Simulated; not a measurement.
# What SiRh (Pm-3m) distorts into, part 2 of 3

Which phase does SiRh (Pm-3m) fall into along its unstable mode, and how much energy does it gain?

DFT PBEsol, scalar-relativistic, plane waves, PAW; PAW set soft_1.

So far, highest frequency on the path or at a solved wavevector (cm⁻¹): step 2 (phonons on a q mesh) 355. Also lowest frequency on the path (cm⁻¹): step 2 -117.

### 5. Energy along the mode, all amplitudes (two of the runs are shown above)

An imaginary frequency means negative curvature, so the energy should fall and then rise again as anharmonic terms take over.

This step gave:

| Quantity | Value |
| --- | --- |
| depth at the lowest point sampled | 7.87 meV/atom |
| largest atomic shift at that point | 0.14 Å |

The energy from the parent by largest atomic shift:

| largest atomic shift (Å) | energy from the parent (meV/atom) |
| --- | --- |
| 0.0000 | 0 |
| 0.0400 | -2.18 |
| 0.0800 | -6.19 |
| 0.1400 | -7.87 |
| 0.2200 | 7.08 |

Displacement at unit largest shift by atom:

| atom | x (Å) | y (Å) | z (Å) | size |
| --- | --- | --- | --- | --- |
| Si1 | 0.000 | 0.000 | 0.000 | 0.000 |
| Si2 | -0.157 | -0.157 | 0.314 | 0.385 |
| Si3 | 0.000 | 0.000 | 0.000 | 0.000 |
| Si4 | 0.157 | 0.157 | -0.314 | 0.385 |
| Rh5 | 0.408 | 0.408 | -0.816 | 0.999 |
| Rh6 | 0.408 | 0.408 | -0.816 | 0.999 |
| Rh7 | -0.408 | -0.408 | 0.816 | 0.999 |
| Rh8 | -0.408 | -0.408 | 0.816 | 0.999 |

The lowest of the steps tried is at 0.14 Å, 7.87 meV/atom below the parent; the bottom of the well need not coincide with a step.

### 6. Relaxation from the frozen mode

Starting from the lowest point found, all atoms and the cell are let go, so that strain and other modes of the same symmetry can join in.

Input file input.yaml:

```yaml
crystal:
  lattice:
    - [-2.9472507572, 0.0, 2.9472507572]
    - [-2.9472507572, 2.9472507572, 0.0]
    - [-2.9472507572, -5.8945015144, -2.9472507572]
  atoms:
    - { symbol: Si, position: [0.875, 0.25, 0.375] }
    - { symbol: Si, position: [0.6399106201, 0.74254469, 0.125] }
    - { symbol: Si, position: [0.375, 0.25, 0.875] }
    - { symbol: Si, position: [0.1100893799, 0.75745531, 0.625] }
    - { symbol: Rh, position: [0.711214864, 0.519392568, 0.75] }
    - { symbol: Rh, position: [0.461214864, 1.019392568, 0.5] }
    - { symbol: Rh, position: [0.288785136, 0.480607432, 0.25] }
    - { symbol: Rh, position: [1.038785136, 0.980607432, 1.0] }
kpoints:
  mp_grid: { grid: [12, 12, 12] }
hamiltonian:
  xc: pbesol
  pseudopotentials: { kind: paw, paw: { folder: soft_1 }, xc_functional: pbe }
scf:
  occupations: { method: methfessel_paxton, width: 0.2 }
output:
  forces: true
  stress: true
  eigenvalues: true
relax:
  adjacent_minimum: "off"
  f_tol: 0.002
  max_steps: 120
  cell: { stress_tol: 0.03 }
```

On the command line:

```
$ dft run input.yaml --threads 4 --pin off --max-ram 10240MiB --backend cpu --events-out ev --progress --plain --runs-dir out
```

Numbers of over 12 decimals in the logs are rounded to 6 here.

The program printed:

```text
[...]
Crystal: 8 atoms, lattice volume = 102.403 Å³
Basis set: ecut = 420 eV, 1973 PW (Γ), exchange–correlation on 60×60×100 points (8 copies of the dense FFT grid, shifted against one another)
Bands: 51, of which v1, the nominal top of the filled ones, is band 42 counted from 1 (41 counted from 0)
Symmetry: 4 space group operations
[...]
k-points: 476 of 1728
[...]
SCF iter   1: F=—  HF=-27849.413129 eV  |F-HF|=—  |Δ(HF+E_count)|=         —  Δρ=1.15e-1  dr2=1.65e1  ethr=3.10e-3  ⟨swp⟩=7.5  Hψ=96148  notcnv=0
[...]
SCF iter   8: F=-27846.121597 eV  HF=-27846.121597 eV  |F-HF|=2.67e-8  |Δ(HF+E_count)|=   1.85e-8  S|Δr|=    0.00e0  Δρ=3.83e-6  dr2=3.05e-8  ethr=1.19e-10  ⟨swp⟩=10.5  Hψ=94634  notcnv=0
SCF 1 converged in 8 iterations: F = -27846.121597 eV  dr2 = 3.05e-8
[...]
relax step   1: F+E_penalty+E_count = -27846.12159709 eV  Δ(F+E_penalty+E_count) = +0.000e0 eV  max|allowed force component| = 4.986e-1 eV/Å  Δτ_max = 0.0000 Å  P = +0.913 GPa  Ω = 102.403 Å³  (8 SCF iters, dr2 threshold 1.00e-7 eV, accepted)
Crystal: 8 atoms, lattice volume = 102.780 Å³
Basis set: ecut = 420 eV, 1967 PW (Γ), exchange–correlation on 60×60×100 points (8 copies of the dense FFT grid, shifted against one another)
[...]
iter 1 solved again at ethr=1.03e-5 eV; its pass at ethr=3.10e-3 eV (dr2=8.68e-3 eV) is discarded
[...]
SCF iter   5: F=-27846.170694 eV  HF=-27846.170694 eV  |F-HF|=1.63e-7  |Δ(HF+E_count)|=   1.07e-6  S|Δr|=    0.00e0  Δρ=1.30e-5  dr2=2.34e-7  ethr=9.52e-10  ⟨swp⟩=6.3  Hψ=97640  notcnv=0
SCF 2 converged in 5 iterations: F = -27846.170694 eV  dr2 = 2.34e-7
[...]
relax step   2: F+E_penalty+E_count = -27846.17069429 eV  Δ(F+E_penalty+E_count) = -4.910e-2 eV  max|allowed force component| = 1.716e-1 eV/Å  Δτ_max = 0.0272 Å  P = -0.133 GPa  Ω = 102.780 Å³  energy of the carried Pulay correction = -1.515e-4 eV  (5 SCF iters, dr2 threshold 8.00e-7 eV, accepted)
Crystal: 8 atoms, lattice volume = 102.913 Å³
Basis set: ecut = 420 eV, 1985 PW (Γ), exchange–correlation on 60×60×100 points (8 copies of the dense FFT grid, shifted against one another)
[...]
SCF iter   5: F=-27846.207991 eV  HF=-27846.207992 eV  |F-HF|=3.90e-7  |Δ(HF+E_count)|=   3.18e-6  S|Δr|=    0.00e0  Δρ=2.64e-5  dr2=6.74e-7  ethr=9.52e-10  ⟨swp⟩=4.6  Hψ=104603  notcnv=0
SCF 3 converged in 5 iterations: F = -27846.207991 eV  dr2 = 6.74e-7
relax step   3: F+E_penalty+E_count = -27846.20799138 eV  Δ(F+E_penalty+E_count) = -3.730e-2 eV  max|allowed force component| = 1.746e-1 eV/Å  Δτ_max = 0.0474 Å  P = -0.120 GPa  Ω = 102.913 Å³  energy of the carried Pulay correction = -2.046e-4 eV  (5 SCF iters, dr2 threshold 8.00e-7 eV, accepted)
[... from here on, the SCF cycles and remarks between the steps are left out ...]
relax step   4: F+E_penalty+E_count = -27846.23228214 eV  Δ(F+E_penalty+E_count) = -2.429e-2 eV  max|allowed force component| = 1.579e-1 eV/Å  Δτ_max = 0.0638 Å  P = -0.947 GPa  Ω = 103.635 Å³  energy of the carried Pulay correction = -4.928e-4 eV  (6 SCF iters, dr2 threshold 8.00e-7 eV, accepted)
relax step   5: F+E_penalty+E_count = -27846.24491658 eV  Δ(F+E_penalty+E_count) = -1.263e-2 eV  max|allowed force component| = 2.096e-1 eV/Å  Δτ_max = 0.1048 Å  P = +2.024 GPa  Ω = 103.243 Å³  energy of the carried Pulay correction = -3.365e-4 eV  (6 SCF iters, dr2 threshold 8.00e-7 eV, accepted)
relax step   6: F+E_penalty+E_count = -27846.25933160 eV  Δ(F+E_penalty+E_count) = -1.442e-2 eV  max|allowed force component| = 8.730e-2 eV/Å  Δτ_max = 0.0217 Å  P = -0.561 GPa  Ω = 104.402 Å³  energy of the carried Pulay correction = -7.963e-4 eV  (5 SCF iters, dr2 threshold 8.00e-7 eV, accepted)
relax step   7: F+E_penalty+E_count = -27846.26594629 eV  Δ(F+E_penalty+E_count) = -6.615e-3 eV  max|allowed force component| = 6.704e-2 eV/Å  Δτ_max = 0.0250 Å  P = +0.007 GPa  Ω = 104.410 Å³  energy of the carried Pulay correction = -7.993e-4 eV  (5 SCF iters, dr2 threshold 8.00e-7 eV, accepted)
relax step   8: F+E_penalty+E_count = -27846.27177498 eV  Δ(F+E_penalty+E_count) = -5.829e-3 eV  max|allowed force component| = 3.737e-2 eV/Å  Δτ_max = 0.0453 Å  P = +0.444 GPa  Ω = 104.962 Å³  energy of the carried Pulay correction = -1.016e-3 eV  (6 SCF iters, dr2 threshold 4.03e-7 eV, accepted)
relax step   9: F+E_penalty+E_count = -27846.28176358 eV  Δ(F+E_penalty+E_count) = -9.989e-3 eV  max|allowed force component| = 4.792e-2 eV/Å  Δτ_max = 0.0599 Å  P = +0.611 GPa  Ω = 105.790 Å³  energy of the carried Pulay correction = -1.340e-3 eV  (6 SCF iters, dr2 threshold 8.00e-7 eV, accepted)
relax step  10: F+E_penalty+E_count = -27846.30023404 eV  Δ(F+E_penalty+E_count) = -1.847e-2 eV  max|allowed force component| = 1.156e-1 eV/Å  Δτ_max = 0.0850 Å  P = +1.083 GPa  Ω = 107.123 Å³  energy of the carried Pulay correction = -1.855e-3 eV  (7 SCF iters, dr2 threshold 8.00e-7 eV, accepted)
relax step  11: F+E_penalty+E_count = -27846.31734685 eV  Δ(F+E_penalty+E_count) = -1.711e-2 eV  max|allowed force component| = 2.588e-1 eV/Å  Δτ_max = 0.1934 Å  P = +0.723 GPa  Ω = 109.401 Å³  energy of the carried Pulay correction = -2.722e-3 eV  (7 SCF iters, dr2 threshold 8.00e-7 eV, accepted)
relax step  12: F+E_penalty+E_count = -27845.82925155 eV  Δ(F+E_penalty+E_count) = +4.881e-1 eV  max|allowed force component| = 1.202e0 eV/Å  Δτ_max = 0.1745 Å  P = +0.072 GPa  Ω = 109.112 Å³  energy of the carried Pulay correction = -2.613e-3 eV  (7 SCF iters, dr2 threshold 8.00e-7 eV, rejected (line search))
relax step  13: F+E_penalty+E_count = -27846.33073268 eV  Δ(F+E_penalty+E_count) = -1.339e-2 eV  max|allowed force component| = 1.616e-1 eV/Å  Δτ_max = 0.0591 Å  P = -0.086 GPa  Ω = 108.998 Å³  energy of the carried Pulay correction = -2.570e-3 eV  (10 SCF iters, accepted)
relax step  14: F+E_penalty+E_count = -27846.33893962 eV  Δ(F+E_penalty+E_count) = -8.207e-3 eV  max|allowed force component| = 1.137e-1 eV/Å  Δτ_max = 0.0712 Å  P = -0.382 GPa  Ω = 108.933 Å³  energy of the carried Pulay correction = -2.545e-3 eV  (6 SCF iters, dr2 threshold 8.00e-7 eV, accepted)
relax step  15: F+E_penalty+E_count = -27846.34329523 eV  Δ(F+E_penalty+E_count) = -4.356e-3 eV  max|allowed force component| = 8.085e-3 eV/Å  Δτ_max = 0.0384 Å  P = +0.047 GPa  Ω = 109.008 Å³  energy of the carried Pulay correction = -2.573e-3 eV  (6 SCF iters, dr2 threshold 8.00e-7 eV, accepted)
relax step  16: F+E_penalty+E_count = -27846.34327327 eV  Δ(F+E_penalty+E_count) = +2.196e-5 eV  max|allowed force component| = 8.802e-3 eV/Å  Δτ_max = 0.0066 Å  P = -0.115 GPa  Ω = 109.129 Å³  energy of the carried Pulay correction = -2.619e-3 eV  (6 SCF iters, dr2 threshold 1.23e-8 eV, accepted)
relax step  17: F+E_penalty+E_count = -27846.34334425 eV  Δ(F+E_penalty+E_count) = -7.098e-5 eV  max|allowed force component| = 1.035e-3 eV/Å  Δτ_max = 0.0015 Å  P = +0.003 GPa  Ω = 109.060 Å³  energy of the carried Pulay correction = -2.593e-3 eV  (4 SCF iters, dr2 threshold 4.47e-8 eV, accepted)
relax step  18: F+E_penalty+E_count = -27846.36615494 eV  Δ(F+E_penalty+E_count) = -2.281e-2 eV  max|allowed force component| = 3.815e-3 eV/Å  Δτ_max = 0.0000 Å  P = +0.344 GPa  Ω = 109.060 Å³  stress off target by 9.37e-1 GPa  SCF on the basis re-selected at this cell (its energy is not comparable with the rows above)  (7 SCF iters)
relax step  19: F+E_penalty+E_count = -27846.36904957 eV  Δ(F+E_penalty+E_count) = -2.895e-3 eV  max|allowed force component| = 1.479e-2 eV/Å  Δτ_max = 0.0271 Å  P = +0.060 GPa  Ω = 109.451 Å³  energy of the carried Pulay correction = -1.479e-4 eV  (6 SCF iters, dr2 threshold 8.00e-7 eV, accepted)
relax step  20: F+E_penalty+E_count = -27846.36918454 eV  Δ(F+E_penalty+E_count) = -1.350e-4 eV  max|allowed force component| = 2.693e-3 eV/Å  Δτ_max = 0.0023 Å  P = -0.023 GPa  Ω = 109.485 Å³  energy of the carried Pulay correction = -1.608e-4 eV  (4 SCF iters, dr2 threshold 1.37e-7 eV, accepted)
relax step  21: F+E_penalty+E_count = -27846.36919208 eV  Δ(F+E_penalty+E_count) = -7.538e-6 eV  max|allowed force component| = 5.614e-4 eV/Å  Δτ_max = 0.0006 Å  P = +0.005 GPa  Ω = 109.473 Å³  energy of the carried Pulay correction = -1.562e-4 eV  (4 SCF iters, dr2 threshold 3.56e-9 eV, accepted)
[...]
SCF iter   5: F=-27846.369358 eV  HF=-27846.369358 eV  |F-HF|=1.46e-11  |Δ(HF+E_count)|=  3.64e-12  S|Δr|=    0.00e0  Δρ=8.18e-8  dr2=1.10e-11  ethr=1.00e-12  ⟨swp⟩=5.0  Hψ=93087  notcnv=0
SCF 22 converged in 5 iterations: F = -27846.369358 eV  dr2 = 1.10e-11
relax step  22: F+E_penalty+E_count = -27846.36935787 eV  Δ(F+E_penalty+E_count) = -1.658e-4 eV  max|allowed force component| = 5.808e-4 eV/Å  Δτ_max = 0.0000 Å  P = +0.002 GPa  Ω = 109.473 Å³  stress off target by 3.50e-3 GPa  SCF on the basis re-selected at this cell (its energy is not comparable with the rows above)  (5 SCF iters)
[...]
SCF converged after 5 iterations
[...]
Free energy (F): -27846.369358 eV
[...]
Internal energy: -27846.373495 eV  (E = F + TS)
E sigma→0 (E₀):  -27846.370392 eV
Entropy (-TS):   0.004137 eV (0.517 meV/atom)
Fermi energy:    16.736716 eV
[...]
--- Forces (eV/Å), atoms counted from 1 ---
  atom   1  Si     0.00000000     0.00000000    -0.00000000
  atom   2  Si     0.00028060     0.00028060     0.00001144
  atom   3  Si     0.00000000     0.00000000    -0.00000000
  atom   4  Si    -0.00028060    -0.00028060    -0.00001144
  atom   5  Rh    -0.00058077    -0.00058077     0.00011003
  atom   6  Rh    -0.00025159    -0.00025159     0.00019108
  atom   7  Rh     0.00025159     0.00025159    -0.00019108
  atom   8  Rh     0.00058077     0.00058077    -0.00011003
  max |Σ_I F_I| component: 1.36e-20 eV/Å
--- Stress (GPa, compression-positive) ---
        0.003034      -0.000466      -0.000904
       -0.000466       0.003034      -0.000904
       -0.000904      -0.000904       0.000496
  P = ⅓ Tr σ = 0.0022 GPa (0.022 kbar)
--- Band table (eV; the first three rows and the last of 476) ---
  k-point 0: bands = [... 38 lower, 15.8871, 16.2548, 16.6899, 18.0855, 18.3564, 18.9927, 19.1619, 20.1826, ... 5 higher]
  k-point 1: bands = [... 38 lower, 15.8889, 16.1936, 16.7943, 18.0860, 18.3334, 18.9846, 19.1596, 20.1873, ... 5 higher]
  k-point 2: bands = [... 38 lower, 15.8941, 16.1108, 16.9927, 18.0833, 18.2504, 18.9559, 19.1527, 19.8396, ... 5 higher]
  k-point 475: bands = [... 38 lower, 15.4580, 15.4602, 15.6770, 16.4004, 16.5758, 18.1359, 18.9863, 19.6113, ... 5 higher]
--- Relaxed structure (20 steps of the walk, 19 accepted, 2 SCFs on fresh bases) ---
  F+E_penalty+E_count = -27846.36935787 eV   max|allowed force component| = 5.808e-4 eV/Å   (the final SCF, on the basis selected at the relaxed cell)
  cell:  # Å, volume = 109.4734 Å³
    - [-3.128238, -0.422438, 3.293417]
    - [-2.705800, 2.705800, 0.0]
    - [-3.350018, -6.055819, -2.670321]
  atoms:
    - { symbol: Si, position: [0.875, 0.250000, 0.375] }
    - { symbol: Si, position: [0.700412, 0.680329, 0.061071] }
    - { symbol: Si, position: [0.375000, 0.250000, 0.875] }
    - { symbol: Si, position: [0.049588, 0.819671, 0.688929] }
    - { symbol: Rh, position: [0.642737, 0.535300, 0.713337] }
    - { symbol: Rh, position: [0.332660, 1.096356, 0.525372] }
    - { symbol: Rh, position: [0.417340, 0.403644, 0.224628] }
    - { symbol: Rh, position: [1.107263, 0.964700, 1.036663] }
```

Wall time 14 min (4 threads of Arm Neoverse V1, shared host); peak memory 1.9 GiB; 54 min of CPU time.

Relaxation path:

| step | energy less that of the first step (eV) | largest force component (eV/Å) | pressure (GPa) | volume (Å³) |
| --- | --- | --- | --- | --- |
| 1 | 0.0000 | 0.4986 | 0.91 | 102.40 |
| 2 | -0.0491 | 0.1716 | -0.13 | 102.78 |
| 3 | -0.0864 | 0.1746 | -0.12 | 102.91 |
| 4 | -0.1107 | 0.1579 | -0.95 | 103.64 |
| 5 | -0.1233 | 0.2096 | 2.02 | 103.24 |
| 6 | -0.1377 | 0.0873 | -0.56 | 104.40 |
| 7 | -0.1443 | 0.0670 | 0.01 | 104.41 |
| 8 | -0.1502 | 0.0374 | 0.44 | 104.96 |
| 9 | -0.1602 | 0.0479 | 0.61 | 105.79 |
| 10 | -0.1786 | 0.1156 | 1.08 | 107.12 |
| 11 | -0.1957 | 0.2588 | 0.72 | 109.40 |
| 12 | 0.2923 | 1.2017 | 0.07 | 109.11 |
| 13 | -0.2091 | 0.1616 | -0.09 | 109.00 |
| 14 | -0.2173 | 0.1137 | -0.38 | 108.93 |
| 15 | -0.2217 | 0.0081 | 0.05 | 109.01 |
| 16 | -0.2217 | 0.0088 | -0.12 | 109.13 |
| 17 | -0.2217 | 0.0010 | 0.00 | 109.06 |
| 18* | -0.2446 | 0.0038 | 0.34 | 109.06 |
| 19 | -0.2475 | 0.0148 | 0.06 | 109.45 |
| 20 | -0.2476 | 0.0027 | -0.02 | 109.48 |
| 21 | -0.2476 | 0.0006 | 0.00 | 109.47 |
| 22* | -0.2478 | 0.0006 | 0.00 | 109.47 |

Relaxation steps marked * repeat the geometry before them on a plane-wave basis chosen anew for their cell, so energy and pressure can jump there. Relaxation step 12 was tried and not accepted.

Forces are held to the 4 operations that the run works with; a distortion that breaks them can't arise in this run.

| cell as run | before | after | change |
| --- | --- | --- | --- |
| a (Å) | 4.168 | 4.562 | +9.4 % |
| b (Å) | 4.168 | 3.827 | -8.2 % |
| c (Å) | 7.219 | 7.418 | +2.8 % |
| α (°) | 106.78 | 104.95 | -1.7 % |
| β (°) | 90.00 | 82.80 | -8.0 % |
| γ (°) | 60.00 | 65.20 | +8.7 % |
| volume (Å³/atom) | 12.80 | 13.68 | +6.9 % |

The atoms that moved most (Å, as changes of fractional coordinates times the final cell):

| atom | dx | dy | dz | length |
| --- | --- | --- | --- | --- |
| Rh6 | 0.109 | 0.109 | -0.491 | 0.515 |
| Rh7 | -0.109 | -0.109 | 0.491 | 0.515 |
| Si4 | -0.193 | -0.193 | -0.370 | 0.460 |
| Si2 | 0.193 | 0.193 | 0.370 | 0.460 |
| Rh8 | -0.294 | -0.294 | 0.128 | 0.435 |
| Rh5 | 0.294 | 0.294 | -0.128 | 0.435 |

This step gave:

```yaml
pressure: 0.002188 GPa
volume_per_atom: 13.68 Å³
```

The distorted start has space group C2/m; the relaxation ends in C2/m.

### 7. The new phase in its own primitive cell

The relaxed structure is symmetrised, reduced to its primitive cell and relaxed tightly, as its phonons need.

input.yaml, the sections that differ from step 6:

```yaml
crystal:
  lattice:
    - [4.1412856286, -1.9132898147, 0.0]
    - [4.1412856286, 1.9132898147, 0.0]
    - [-2.2326849067, 0.0, 6.9081648705]
  atoms:
    - { symbol: Si, position: [0.0, 0.0, 0.0] }
    - { symbol: Si, position: [0.7442586914, 0.7442586914, 0.3139292716] }
    - { symbol: Si, position: [0.5, 0.5, 0.5] }
    - { symbol: Si, position: [0.2557413086, 0.2557413086, 0.6860707284] }
    - { symbol: Rh, position: [0.9469631177, 0.9469631177, 0.661662945] }
    - { symbol: Rh, position: [0.6959841327, 0.6959841327, 0.8496279915] }
    - { symbol: Rh, position: [0.3040158673, 0.3040158673, 0.1503720085] }
    - { symbol: Rh, position: [0.0530368823, 0.0530368823, 0.338337055] }
kpoints:
  mp_grid: { grid: [10, 10, 6] }
relax:
  adjacent_minimum: "off"
  f_tol: 0.001
  max_steps: 60
  cell: { stress_tol: 0.01 }
# hamiltonian, scf, output: as in step 6
```

The program printed:

```text
[...]
Crystal: 8 atoms, lattice volume = 109.473 Å³
Basis set: ecut = 420 eV, 2159 PW (Γ), exchange–correlation on 64×64×100 points (8 copies of the dense FFT grid, shifted against one another)
Bands: 51, of which v1, the nominal top of the filled ones, is band 42 counted from 1 (41 counted from 0)
Symmetry: 4 space group operations
[...]
k-points: 172 of 600
[...]
atoms:
    - { symbol: Si, position: [0, 0, 0] }
    - { symbol: Si, position: [0.743979, 0.743979, 0.313149] }
    - { symbol: Si, position: [0.5, 0.5, 0.5] }
    - { symbol: Si, position: [0.256021, 0.256021, 0.686851] }
    - { symbol: Rh, position: [0.946719, 0.946719, 0.661392] }
    - { symbol: Rh, position: [0.695776, 0.695776, 0.849640] }
    - { symbol: Rh, position: [0.304224, 0.304224, 0.150360] }
    - { symbol: Rh, position: [0.053281, 0.053281, 0.338608] }
[key lines of the parts left out:]
SCF converged after 5 iterations
Free energy (F): -27846.368868 eV
Fermi energy:    16.752864 eV
P = ⅓ Tr σ = 0.0034 GPa (0.034 kbar)
```

It took 80 s on 4 threads; peak memory 0.93 GiB.

Relaxation path:

| step | energy less that of the first step (eV) | largest force component (eV/Å) | pressure (GPa) | volume (Å³) |
| --- | --- | --- | --- | --- |
| 1 | 0.0000 | 0.0132 | 0.00 | 109.47 |
| 2 | -0.0001 | 0.0078 | 0.01 | 109.46 |
| 3 | -0.0001 | 0.0048 | 0.00 | 109.45 |
| 4 | -0.0001 | 0.0018 | 0.00 | 109.45 |
| 5 | -0.0001 | 0.0004 | 0.00 | 109.44 |
| 6* | -0.0001 | 0.0004 | 0.00 | 109.44 |

Relaxation steps marked * repeat the geometry before them on a plane-wave basis chosen anew for their cell, so energy and pressure can jump there.

Forces are held to the 4 operations that the run works with; a distortion that breaks them can't arise in this run.

| cell as run | before | after | change |
| --- | --- | --- | --- |
| a (Å) | 4.562 | 4.562 | -0.0 % |
| b (Å) | 4.562 | 4.562 | -0.0 % |
| c (Å) | 7.260 | 7.256 | -0.0 % |
| α (°) | 106.21 | 106.28 | +0.1 % |
| β (°) | 106.21 | 106.28 | +0.1 % |
| γ (°) | 49.59 | 49.65 | +0.1 % |
| volume (Å³/atom) | 13.68 | 13.68 | -0.0 % |

Numbers from this step:

| Quantity | Value |
| --- | --- |
| pressure | 0.003420 GPa |

The largest force component left is 0.37 meV/Å and the pressure is 0.003 GPa, within the tolerances set. The cell now holds 13.68 Å³/atom.

[end of part 2 of 3]

[Logs are printed without paths, hosts, clocks, repeated set-up lines and the standing remarks that a program may print on its own settings, such as how far it seeks lower states.]

[Hosts, paths, dates, database ids (printed as entryN), source tags and the programs' standing remarks are cut or masked in the printed files.]
